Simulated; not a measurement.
Computed results, one entry a study.

## Al12W (Im-3) as a reference phase

The structure is cubic, space group Im-3 (No. 204). The conventional cell has a = 7.538 Å, b = 7.538 Å, c = 7.538 Å, α = 90.00°, β = 90.00°, γ = 90.00°. Al has 1 W at 2.71 Å and 10 Al at 2.77 to 2.91 Å nearest. Nearest to W lie 12 Al at 2.71 Å. Farther neighbours are not listed.

```
method                                     : plane-wave PAW DFT, r2SCAN; relaxation of a reference phase for chemical potentials; PAW set soft_1
program                                    : unnamed code
settings                                   : cutoff 500 eV, 7×7×7 k-mesh, smearing width 0.05 eV, PAW set soft 1
cost                                       : 1 run, 18 s in all on 4 threads of Arm Neoverse V1, shared host (the runs of this entry)
formation energy from Al (fcc) and W (bcc) : -0.061 eV/atom
volume per atom, start and end             : 16.43 and 16.47 Å³
cell vectors at the end, lengths           : 6.528, 6.528, 6.528 Å
```

The energy per atom is on the program's own zero and has a meaning only in differences between runs alike.

[Logs are printed without paths, hosts, clocks, repeated set-up lines and the standing remarks that a program may print on its own settings, such as how far it seeks lower states.]

[Hosts, paths, dates, database ids (printed as entryN), source tags and the programs' standing remarks are cut or masked in the printed files.]
